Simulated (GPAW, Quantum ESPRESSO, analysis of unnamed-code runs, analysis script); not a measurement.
Computed results, one entry a study.

Li_Al in Al2O3 (R-3c): levels and formation energies (GPAW). The cell holds 80 atoms: 31 Al, 1 Li and 48 O. Its edges and angles: a = 10.292 Å, b = 10.292 Å, c = 10.292 Å, α = 55.4°, β = 55.4°, γ = 55.4°. It derives from Al2O3 (space group R-3c). Nearest the centre at fractional (0.426, 0.426, 0.426): Li2 at 0.06 Å, O49 at 1.98 Å, O26 at 1.98 Å, O20 at 1.99 Å, O47 at 2.07 Å, O18 at 2.07 Å, O25 at 2.07 Å, Al1 at 2.58 Å. The calculation used GPAW plane-wave PAW DFT, PBEsol; relaxation of all atoms of a defect supercell (and 2 further levels or steps) in GPAW 26.7.0 and analysis script, with k points one point (1/4, 1/4, 1/4), mode pw, nbands 200, convergence density: 1e-05, forces: 0.001, cutoff 550 eV, ecut scale 550, cell from relaxed with Quantum ESPRESSO at this level in an earlier run in one of its runs. The gap of the host is 5.98 eV, the level (0/minus 1) is 0.43 eV above the valence top and the level (minus 1/minus 2) is 0.93 eV above the valence top. The formation energy at charge 0, Fermi level at the valence top, the exchanged atoms from their elements is 7.13 eV. The formation energy at charge minus 1, Fermi level at the valence top, the exchanged atoms from their elements is 7.56 eV and the formation energy at charge minus 2, Fermi level at the valence top, the exchanged atoms from their elements is 8.49 eV. It took 4 runs, 29 min in all on 4 MPI ranks of Arm Neoverse V2, shared host (the runs of this entry). With GPAW, Li_Al has (0/−1) at 0.43 and (−1/−2) at 0.93 eV above the valence top, in a gap of 5.98 eV (charges −2 to 0 were run). The largest correction, 1.195 eV at charge −2, is 0.908 eV from the point charge and 0.286 eV from the shift. Keep in mind: one k-point off the zone centre stands for the whole zone; PBEsol makes the gap too small and tends to spread out bound carriers.

[Hosts, paths, dates, database ids (printed as entryN), source tags and the programs' standing remarks are cut or masked in the printed files.]

[This study's Quantum ESPRESSO runs used version 7.5.]
